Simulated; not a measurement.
Entries from a set of simulations; values are calculated unless marked as measured.

**A ladder of settings on I4/m (COD entry) Ti5Te4, size series (72 atoms)**

The cell holds 72 atoms: 40 Ti and 32 Te. Cell: a = 10.164 Å, b = 10.164 Å, c = 15.088 Å, α = 90.0°, β = 90.0°, γ = 90.0°. It derives from Ti5Te4 (I4/m, COD entry), repeated 1×1×4. I4/m (COD entry) Ti5Te4 (cell 10.16, 10.16, 3.772, 90, 90, 90), 1 x 1 x 4 conventional cells; every coordinate displaced by a Gaussian of 0.05 A.

* method: Kohn-Sham DFT, PBE, PAW (set soft_2, large core), plane waves (and 3 further levels or steps)
* program: unnamed code
* settings of one run: cutoff 420 eV, 1×1×1 k-mesh, Fermi-Dirac occupations, smearing width 0.025 eV
* cost: 5 runs, 2.8 min in all on 4 threads of AMD EPYC 9R45, shared host (the runs of this entry)
* notes: One k-point samples the zone, so gaps and level spacings can miss the band edges. The program’s warnings: datasets by core. At 72 atoms the run with support functions medium takes roughly 4.0 times the time of plane waves (whose run also made extra analyses, so the like-for-like ratio is larger), in 13 SCF cycles against 14. The main run has no spin polarisation, so moments on Ti can’t form in it, and no Hubbard term. The Brillouin zone is sampled at Γ only, in a cell whose shortest periodic width is 10 Å, which is coarse for a cell with partly filled levels. Spin–orbit coupling is left out, which matters for the levels of the heavy elements.
* free energy per atom: -3587.1560 eV/atom
* density: 6.39 g/cm³
* pressure: 0.8695 GPa
* r.m.s. force component: 0.4657 eV/Å
* wall time of the 5 DFT runs: 2.8 min

No finished run tests a higher cutoff or a denser k-mesh on its own, so convergence there is open, and in a cell without a clear gap sampling can be the largest error. Of the numerical variants, cutoff 350 eV (0.18 %) and support functions medium (0.37 %) stay within 1 % of the reference. The change to functional BLYP moves the forces by 46 meV/Å r.m.s. (9.8 %). Left aside here: functional r2SCAN (small core, 500 eV) (75 meV/Å).

[Hosts, paths, dates, database ids (printed as entryN), source tags and the programs' standing remarks are cut or masked in the printed files.]
